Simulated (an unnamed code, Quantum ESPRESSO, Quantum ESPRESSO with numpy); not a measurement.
# MgS: band edges in two programs, part 3 of 4

How far can the band-edge numbers of MgS be trusted? Compute them twice, with different programs.

Quantum ESPRESSO 7.5 and the unnamed code; DFT PBEsol, scalar-relativistic, plane waves, GBRV ultrasoft pseudopotentials (the session's first sound run).

So far, gap on the ground-state mesh (eV): step 2 (ground state, Quantum ESPRESSO) 3.33.

## 6. Deformation potentials, Quantum ESPRESSO

Levels of different cells share no zero. Differences between bands need none; single edges are taken against the potential at the nuclei and a deep semicore band.

This step gave:

```yaml
bulk_modulus: 58 GPa
conduction_volume_potential: -1.833 eV, from the deepest semicore band
valence_volume_potential: 3.029 eV, from the deepest semicore band
c11: 70.8 GPa
c12: 51.4 GPa
c44: 28 GPa
shear_deformation_potential_b: -0.873 eV (Bir-Pikus, valence band at Γ)
shear_deformation_potential_d: -3.444 eV (Bir-Pikus, valence band at Γ)
u_of_the_x_valleys: 2.265 eV, Herring-Vogt Xi_u of that conduction valley
effective_acoustic_potentials: 1.83, 6.07 eV, electrons and holes, as the scattering model takes them: the volume part, with a shear part where a uniaxial potential or b and d were obtained; below cubic symmetry the r.m.s. over the strain directions that were run, each counted once
volume_deformation_potential_of_the_gap: -4.862 eV, dE_gap/dlnV
pressure_coefficient_of_the_gap: 83.8 meV/GPa
```

Central differences at +-0.01; hydro per unit volume strain; trig: xy = yz = xz; mean over a degenerate set; potential at the nuclei: smooth potential under a Gaussian of 0.2 Å, mean over atoms; neither reference gives absolute potentials. Deformation, by row:

| strain | band | point | kx (Å⁻¹) | ky (Å⁻¹) | kz (Å⁻¹) | dE/d(strain), from the electrostatic potential at the nuclei (eV) | the same from the deepest semicore band (eV) | lowest branch less the mean (eV) | highest branch less the mean (eV) |
| --- | --- | --- | --- | --- | --- | --- | --- | --- | --- |
| hydro | conduction | Γ | 0 | 0 | 0 | -2.916 | -1.833 | - | - |
| hydro | conduction | X | -1.112 | 0 | 0 | 2.816 | 3.9 | - | - |
| hydro | valence | Γ | 0 | 0 | 0 | 1.945 | 3.029 | 0 | 0 |
| zz | conduction | Γ | 0 | 0 | 0 | -2.917 | -1.829 | - | - |
| zz | conduction | X | -1.112 | 0 | 0 | 2.058 | 3.146 | - | - |
| zz | conduction | X | 0 | 0 | -1.112 | 4.323 | 5.411 | - | - |
| zz | valence | Γ | 0 | 0 | 0 | 1.944 | 3.032 | -1.745 | 0.873 |
| trig | conduction | Γ | 0 | 0 | 0 | -0.07 | -0.074 | - | - |
| trig | conduction | X | -1.112 | 0 | 0 | 0.01 | 0.007 | - | - |
| trig | valence | Γ | 0 | 0 | 0 | -0.002 | -0.005 | -11.93 | 5.965 |

One per cent more volume, by uniform scaling, moves the gap of 3.33 eV by -49 meV.

## 7. Zone-centre phonons and dielectric response, Quantum ESPRESSO

The response to fields and displacements at Γ gives ε∞, the Born charges and the optical modes.

This step: DFT PBEsol, scalar-relativistic, plane waves, GBRV ultrasoft pseudopotentials (Quantum ESPRESSO 7.5).

The input, ph.in:

```
phonons
&inputph
   prefix = 'x'
   outdir = './tmp'
   fildyn = 'g.dyn'
   tr2_ph = 1.0d-16
   epsil = .true.
/
0.000000000 0.000000000 0.000000000
```

The input, scf.in:

```
&control
   calculation = 'scf'
   prefix = 'x'
   outdir = './tmp'
   pseudo_dir = './pseudo'
   tprnfor = .true.
   tstress = .true.
/
&system
   ibrav = 0
   nat = 2
   ntyp = 2
   ecutwfc = 45.0
   ecutrho = 270.0
   occupations = 'fixed'
   nbnd = 10
/
&electrons
   conv_thr = 1.0d-12
   mixing_beta = 0.7
   electron_maxstep = 100
/
ATOMIC_SPECIES
 Mg     24.3050  Mg.upf
 S      32.0600  S.upf
CELL_PARAMETERS angstrom
     0.000000000    2.824188178    2.824188178
     2.824188178    0.000000000    2.824188178
     2.824188178    2.824188178    0.000000000
ATOMIC_POSITIONS crystal
 Mg     0.000000000   0.000000000   0.000000000
 S      0.750000000   0.750000000   0.750000000
K_POINTS automatic
 6 6 6 0 0 0
```

Started as:

```sh
$ OMP_NUM_THREADS=1 mpirun -n 4 ph.x -nk 4 -in ph.in > ph.out
```

The log of the run:

```text
[banner, memory and clock lines left out]
Program PHONON v.7.5

     ./tmp/x.save/

     IMPORTANT: XC functional enforced from input :
     Exchange-correlation= PBESOL
                           (   1   4  10   8   0   0   0)
     Any further DFT definition will be discarded
     Please, verify this is what you really want

     G-vector sticks info

     Reading collected, re-writing distributed wavefunctions in ./tmp/

     Number and degeneracy of irreps per q-point
       N         xq(1)         xq(2)         xq(3)   N irreps
       1   0.000000000   0.000000000   0.000000000       2
        3   3

     Calculation of q =    0.0000000   0.0000000   0.0000000

     phonons

     bravais-lattice index     =            0
     lattice parameter (alat)  =       7.5476  a.u.
     unit-cell volume          =     304.0237 (a.u.)^3
     number of atoms/cell      =            2
     number of atomic types    =            2
     kinetic-energy cut-off    =      45.0000  Ry
     charge density cut-off    =     270.0000  Ry
     convergence threshold     =      1.0E-16
     beta                      =       0.7000
     number of iterations used =            4
     Exchange-correlation= PBESOL
                           (   1   4  10   8   0   0   0)

     celldm(1)=    7.54758  celldm(2)=    0.00000  celldm(3)=    0.00000
     celldm(4)=    0.00000  celldm(5)=    0.00000  celldm(6)=    0.00000

     crystal axes: (cart. coord. in units of alat)
               a(1) = (  0.0000  0.7071  0.7071 )
               a(2) = (  0.7071  0.0000  0.7071 )
               a(3) = (  0.7071  0.7071  0.0000 )

     reciprocal axes: (cart. coord. in units 2 pi/alat)
               b(1) = ( -0.7071  0.7071  0.7071 )
               b(2) = (  0.7071 -0.7071  0.7071 )
               b(3) = (  0.7071  0.7071 -0.7071 )

     Atoms inside the unit cell:

     Cartesian axes

     site n.  atom      mass           positions (alat units)
        1  Mg     24.3050   tau(    1) = (    0.00000    0.00000    0.00000  )
        2  S      32.0600   tau(    2) = (    1.06066    1.06066    1.06066  )

     Computing dynamical matrix for
                    q = (   0.0000000   0.0000000   0.0000000 )

     25 Sym.Ops. (with q -> -q+G )

     G cutoff =  389.6001  (  22899 G-vectors)     FFT grid: ( 40, 40, 40)
     G cutoff =  259.7334  (  12339 G-vectors)  smooth grid: ( 36, 36, 36)
     number of k points=    16
                       cart. coord. in units 2pi/alat
        k(    1) = (   0.0000000   0.0000000   0.0000000), wk =   0.0092593
        k(    2) = (   0.1178511   0.1178511  -0.1178511), wk =   0.0740741
        k(    3) = (   0.2357023   0.2357023  -0.2357023), wk =   0.0740741
        k(    4) = (  -0.3535534  -0.3535534   0.3535534), wk =   0.0370370
        k(    5) = (   0.2357023   0.0000000  -0.0000000), wk =   0.0555556
        k(    6) = (   0.3535534   0.1178511  -0.1178511), wk =   0.2222222
        k(    7) = (  -0.2357023  -0.4714045   0.4714045), wk =   0.2222222
        k(    8) = (  -0.1178511  -0.3535534   0.3535534), wk =   0.2222222
        k(    9) = (   0.0000000  -0.2357023   0.2357023), wk =   0.1111111
        k(   10) = (   0.4714045   0.0000000  -0.0000000), wk =   0.0555556
        k(   11) = (  -0.1178511  -0.5892557   0.5892557), wk =   0.2222222
        k(   12) = (  -0.0000000  -0.4714045   0.4714045), wk =   0.1111111
        k(   13) = (  -0.7071068   0.0000000   0.0000000), wk =   0.0277778
        k(   14) = (  -0.2357023  -0.4714045   0.7071068), wk =   0.2222222
        k(   15) = (  -0.1178511  -0.3535534   0.5892557), wk =   0.2222222
        k(   16) = (  -0.7071068   0.2357023   0.0000000), wk =   0.1111111

     PseudoPot. # 1 for Mg read from file:
     ./pseudo/Mg.upf
     Pseudo is Ultrasoft, Zval = 10.0
     Using radial grid of  821 points,  7 beta functions with:
                l(1) =   0
                l(2) =   0
                l(3) =   0
                l(4) =   1
                l(5) =   1
                l(6) =   2
                l(7) =   2
     Q(r) pseudized with  8 coefficients,  rinner =    1.200   1.200   1.200
                                                       1.200   1.200

     PseudoPot. # 2 for S  read from file:
     ./pseudo/S.upf
     Pseudo is Ultrasoft + core correction, Zval =  6.0
     Using radial grid of  907 points,  6 beta functions with:
                l(1) =   0
                l(2) =   0
                l(3) =   1
                l(4) =   1
                l(5) =   2
                l(6) =   2
     Q(r) pseudized with  8 coefficients,  rinner =    1.300   1.300   1.300
                                                       1.300   1.300

     Mode symmetry, T_d (-43m)  point group:

     Electric field:
     Dielectric constant
     Born effective charges as d Force / d E

     Atomic displacements:
     There are    2 irreducible representations

     Representation     1      3 modes -  To be done

     Representation     2      3 modes -  To be done

     Alpha used in Ewald sum =   2.7000

     Electric Fields Calculation

      thresh= 1.000E-02 alpha_mix =  0.700 |ddv_scf|^2 =  2.350E-07

      thresh= 4.848E-05 alpha_mix =  0.700 |ddv_scf|^2 =  2.949E-08

      thresh= 1.717E-05 alpha_mix =  0.700 |ddv_scf|^2 =  5.192E-10

      thresh= 2.279E-06 alpha_mix =  0.700 |ddv_scf|^2 =  2.592E-12

      thresh= 1.610E-07 alpha_mix =  0.700 |ddv_scf|^2 =  7.639E-15

      thresh= 8.740E-09 alpha_mix =  0.700 |ddv_scf|^2 =  2.534E-16

      thresh= 1.592E-09 alpha_mix =  0.700 |ddv_scf|^2 =  1.598E-18

     End of electric fields calculation

          Dielectric constant in cartesian axis

          (       4.209970132       0.000000000       0.000000000 )
          (      -0.000000000       4.209970132      -0.000000000 )
          (       0.000000000      -0.000000000       4.209970132 )

          Effective charges (d Force / dE) in cartesian axis without acoustic sum rule applied (asr)

           atom    1  Mg    Mean Z*:        1.88691
      Ex  (        1.88691       -0.00000        0.00000 )
      Ey  (        0.00000        1.88691        0.00000 )
      Ez  (       -0.00000        0.00000        1.88691 )
           atom    2  S     Mean Z*:       -1.90575
      Ex  (       -1.90575       -0.00000       -0.00000 )
      Ey  (       -0.00000       -1.90575        0.00000 )
      Ez  (        0.00000        0.00000       -1.90575 )

          Effective charges Sum: Mean:       -0.01884
             -0.01884       -0.00000        0.00000
             -0.00000       -0.01884        0.00000
              0.00000        0.00000       -0.01884

          Effective charges (d Force / dE) in cartesian axis with asr applied:
           atom    1  Mg    Mean Z*:        1.89633
      E*x (        1.89633       -0.00000        0.00000 )
      E*y (        0.00000        1.89633       -0.00000 )
      E*z (       -0.00000        0.00000        1.89633 )
           atom    2  S     Mean Z*:       -1.89633
      E*x (       -1.89633        0.00000       -0.00000 )
      E*y (       -0.00000       -1.89633        0.00000 )
      E*z (        0.00000       -0.00000       -1.89633 )

     Representation #   1 modes #   1   2   3

     Self-consistent Calculation

      thresh= 1.000E-02 alpha_mix =  0.700 |ddv_scf|^2 =  1.761E-07

      thresh= 4.196E-05 alpha_mix =  0.700 |ddv_scf|^2 =  1.999E-08

      thresh= 1.414E-05 alpha_mix =  0.700 |ddv_scf|^2 =  2.386E-10

      thresh= 1.545E-06 alpha_mix =  0.700 |ddv_scf|^2 =  7.102E-13

      thresh= 8.427E-08 alpha_mix =  0.700 |ddv_scf|^2 =  6.644E-15

      thresh= 8.151E-09 alpha_mix =  0.700 |ddv_scf|^2 =  6.658E-17

     End of self-consistent calculation

     Convergence has been achieved

     Representation #   2 modes #   4   5   6

     Self-consistent Calculation

      thresh= 1.000E-02 alpha_mix =  0.700 |ddv_scf|^2 =  1.946E-06

      thresh= 1.395E-04 alpha_mix =  0.700 |ddv_scf|^2 =  1.939E-08

      thresh= 1.392E-05 alpha_mix =  0.700 |ddv_scf|^2 =  1.772E-09

      thresh= 4.209E-06 alpha_mix =  0.700 |ddv_scf|^2 =  7.535E-11

      thresh= 8.680E-07 alpha_mix =  0.700 |ddv_scf|^2 =  1.838E-12

      thresh= 1.356E-07 alpha_mix =  0.700 |ddv_scf|^2 =  7.044E-15

      thresh= 8.393E-09 alpha_mix =  0.700 |ddv_scf|^2 =  3.174E-16

      thresh= 1.781E-09 alpha_mix =  0.700 |ddv_scf|^2 =  3.214E-18

     End of self-consistent calculation

     Convergence has been achieved

     Number of q in the star =    1
     List of q in the star:
          1   0.000000000   0.000000000   0.000000000

          Dielectric constant in cartesian axis

          (       4.209970132       0.000000000       0.000000000 )
          (      -0.000000000       4.209970132      -0.000000000 )
          (       0.000000000      -0.000000000       4.209970132 )

          Effective charges (d Force / dE) in cartesian axis without acoustic sum rule applied (asr)

           atom    1  Mg    Mean Z*:        1.88691
      Ex  (        1.88691       -0.00000        0.00000 )
      Ey  (        0.00000        1.88691        0.00000 )
      Ez  (       -0.00000        0.00000        1.88691 )
           atom    2  S     Mean Z*:       -1.90575
      Ex  (       -1.90575       -0.00000       -0.00000 )
      Ey  (       -0.00000       -1.90575        0.00000 )
      Ez  (        0.00000        0.00000       -1.90575 )

          Effective charges Sum: Mean:       -0.01884
             -0.01884       -0.00000        0.00000
             -0.00000       -0.01884        0.00000
              0.00000        0.00000       -0.01884

          Effective charges (d Force / dE) in cartesian axis with asr applied:
           atom    1  Mg    Mean Z*:        1.89633
      E*x (        1.89633       -0.00000        0.00000 )
      E*y (        0.00000        1.89633       -0.00000 )
      E*z (       -0.00000        0.00000        1.89633 )
           atom    2  S     Mean Z*:       -1.89633
      E*x (       -1.89633        0.00000       -0.00000 )
      E*y (       -0.00000       -1.89633        0.00000 )
      E*z (        0.00000       -0.00000       -1.89633 )

     Diagonalizing the dynamical matrix

     q = (    0.000000000   0.000000000   0.000000000 )

 **************************************************************************
     freq (    1) =      -0.724727 [THz] =     -24.174293 [cm-1]
     freq (    2) =      -0.724727 [THz] =     -24.174293 [cm-1]
     freq (    3) =      -0.724727 [THz] =     -24.174293 [cm-1]
     freq (    4) =       9.945150 [THz] =     331.734480 [cm-1]
     freq (    5) =       9.945150 [THz] =     331.734480 [cm-1]
     freq (    6) =       9.945150 [THz] =     331.734480 [cm-1]
 **************************************************************************

     Mode symmetry, T_d (-43m)  point group:

     freq (   1-   3) =        -24.2  [cm-1]   --> T_2  G_15 P_4   I+R
     freq (   4-   6) =        331.7  [cm-1]   --> T_2  G_15 P_4   I+R
```

Numbers from this step:

- Γ frequencies: -24.17, -24.17, -24.17, 331.7, 331.7, 331.7 cm⁻¹ (negative: imaginary), no sum rule, no LO-TO term
- Γ symmetry: T_2 G_15 P_4 I+R, T_2 G_15 P_4 I+R, T_2 G_15 P_4 I+R, T_2 G_15 P_4 I+R, T_2 G_15 P_4 I+R, T_2 G_15 P_4 I+R

ε∞:

```
4.21 0.00 0.00
0.00 4.21 0.00
0.00 0.00 4.21
```

Born charge (rows field, columns displacement), before the sum rule (e), principal values of the symmetric part by kind of site:

| atom | atoms with these values | low | middle | high | mean |
| --- | --- | --- | --- | --- | --- |
| Mg1 | 1 | 1.89 | 1.89 | 1.89 | 1.89 |
| S2 | 1 | -1.91 | -1.91 | -1.91 | -1.91 |

In full for S2:

```
-1.91  0.00  0.00
 0.00 -1.91  0.00
 0.00  0.00 -1.91
```

Normalised displacements of the dynamical-matrix file; no sum rule. Modes at Γ, with each element's share of the kinetic energy (negative means imaginary):

| mode | frequency (cm⁻¹) | symmetry | Mg % | S % |
| --- | --- | --- | --- | --- |
| 1 | -24.2 | T_2 G_15 P_4 I+R | 43 | 57 |
| 2 | -24.2 | T_2 G_15 P_4 I+R | 43 | 57 |
| 3 | -24.2 | T_2 G_15 P_4 I+R | 43 | 57 |
| 4 | 331.7 | T_2 G_15 P_4 I+R | 57 | 43 |
| 5 | 331.7 | T_2 G_15 P_4 I+R | 57 | 43 |
| 6 | 331.7 | T_2 G_15 P_4 I+R | 57 | 43 |

Displacements in mode 2 (-24.2 cm⁻¹), the largest set to 1:
```
Mg1 0.25 1.00 0.44
S2  0.25 1.00 0.44
```

Displacements in mode 6 (331.7 cm⁻¹), the largest set to 1:
```
Mg1  0.02 -1.00 -0.61
S2  -0.02  0.76  0.47
```

The three lowest modes stand at up to 24 cm⁻¹ in size, where pure translations would give zero.

## 8. Modes, infrared intensities and the static constant, Quantum ESPRESSO

The dynamical matrix is diagonalised with the sum rule, and the modes' dipoles give the ionic part of the static constant.

The input, dynmat.in:

```
&input
   fildyn = 'g.dyn'
   asr = 'simple'
   fileig = 'dynmat.eig'
   lperm = .true.
/
```

Started as:

```sh
$ dynmat.x -in dynmat.in > dynmat.out
```

The log of the run:

```text
[banner, memory and clock lines left out]
Program DYNMAT v.7.5

     Reading Dynamical Matrix from file g.dyn
     ...Force constants read
     ...epsilon and Z* read
     A direction for q was not specified:TO-LO splitting will be absent

     Polarizability (A^3 units)
     multiply by 0.483094 for Clausius-Mossotti correction
        11.508057   -0.000000    0.000000
         0.000000   11.508057   -0.000000
         0.000000   -0.000000   11.508057

     IR activities are in (D/A)^2/amu units

# mode   [cm-1]    [THz]      IR
    1     -0.00   -0.0000    0.0000
    2     -0.00   -0.0000    0.0000
    3      0.00    0.0000    0.0000
    4    332.70    9.9740    6.0013
    5    332.70    9.9740    6.0013
    6    332.70    9.9740    6.0013

Electronic dielectric permittivity tensor (relative, adimensional)
         4.209970   -0.000000    0.000000
         0.000000    4.209970   -0.000000
         0.000000   -0.000000    4.209970

 ... with zone-center polar mode contributions
         6.776784   -0.000000   -0.000000
        -0.000000    6.776784    0.000000
        -0.000000    0.000000    6.776784
```

This step gave:

* frequencies: 0, 0, 0, 332.7, 332.7, 332.7 cm⁻¹

Unit eigenvectors of the mass-weighted matrix after the sum rule; no LO-TO term. The modes at Γ (shares of kinetic energy by element, %):

| mode | frequency (cm⁻¹) | symmetry | Mg % | S % |
| --- | --- | --- | --- | --- |
| 1 | 0.0 | T_2 G_15 P_4 I+R | 43 | 57 |
| 2 | 0.0 | T_2 G_15 P_4 I+R | 43 | 57 |
| 3 | 0.0 | T_2 G_15 P_4 I+R | 43 | 57 |
| 4 | 332.7 | T_2 G_15 P_4 I+R | 57 | 43 |
| 5 | 332.7 | T_2 G_15 P_4 I+R | 57 | 43 |
| 6 | 332.7 | T_2 G_15 P_4 I+R | 57 | 43 |

Displacements in mode 5 (332.7 cm⁻¹), the largest set to 1:
```
Mg1  0.00  1.00  0.00
S2   0.00 -0.76  0.00
```

Each mode apart, no LO-TO term. Infrared lines, with heights relative to the strongest:

| position (cm⁻¹) | lines merged | label | IR intensity, relative |
| --- | --- | --- | --- |
| 333 | 3 | T_2 G_15 P_4 I+R | 100 |

ε₀ (ions relaxed, fixed cell):

```
6.78 0.00 0.00
0.00 6.78 0.00
0.00 0.00 6.78
```

The highest mode in this list at Γ, 332.7 cm⁻¹, has its largest share on Mg (57 % of the kinetic energy). The infrared spectrum is led by the line at 333 cm⁻¹ (T_2 G_15 P_4 I+R).

(Part 3 of 4 ends here.)

[Launcher and loader lines and one remark on files are left out of these logs.]

[Logs are printed without paths, hosts, clocks, repeated set-up lines and the standing remarks that a program may print on its own settings, such as how far it seeks lower states.]

[Hosts, paths, dates, database ids (printed as entryN), source tags and the programs' standing remarks are cut or masked in the printed files.]
